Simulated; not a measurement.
```json
{"subject": "Lattice dynamics of YbSn (P4/mmm)", "lattice_ang": [[3.387, 0.0, 0.0], [0.0, 3.387, 0.0], [0.0, 0.0, 4.3801]], "atoms": [["Yb", 0.5, 0.5, 0.5], ["Sn", 0.0, 0.0, 0.0]], "method": "DFT PBEsol, scalar-relativistic, plane waves, PAW", "program": "unnamed code", "settings_of_one_run": "cutoff 420 eV, 12×12×12 k-mesh, 4×4×4 q-mesh, Methfessel-Paxton occupations, smearing width 0.2 eV", "cost": "2 runs, 30 min in all on 4 threads of Arm Neoverse V1, shared host (the runs of this entry)", "notes": "The program’s warnings: vibrations at or below zero. With no gap, or one that is small against the smearing, the frequencies hang on the k mesh and the smearing, most of all near Kohn anomalies. The phonon runs are without spin polarisation, although Yb often carries a moment. The 4f shell is treated without a U, so valence and screening may be off. Spin-orbit coupling is left out, which can matter for the heavy elements here. These are harmonic frequencies at zero temperature: anharmonic shifts, linewidths and thermal expansion are left out.", "results": {"space_group_within_0p01_a": "P4/mmm", "volume_per_atom": "25.1 Å³", "electronic_character": "no gap on this mesh", "highest_optical_mode_at_the_zone_centre_no_lo_to_term": "133 cm⁻¹", "lowest_optical_zone_centre_mode": "101 cm⁻¹", "lowest_mode_on_the_q_mesh_acoustic_modes_at_gamma_apart": "-16.6 cm⁻¹", "highest_frequency_on_the_path_or_at_a_solved_wavevector": "139 cm⁻¹", "imaginary_modes_on_the_4x4x4_q_mesh": "yes"}}
```

[Logs are printed without paths, hosts, clocks, repeated set-up lines and the standing remarks that a program may print on its own settings, such as how far it seeks lower states.]

[Hosts, paths, dates, database ids (printed as entryN), source tags and the programs' standing remarks are cut or masked in the printed files.]
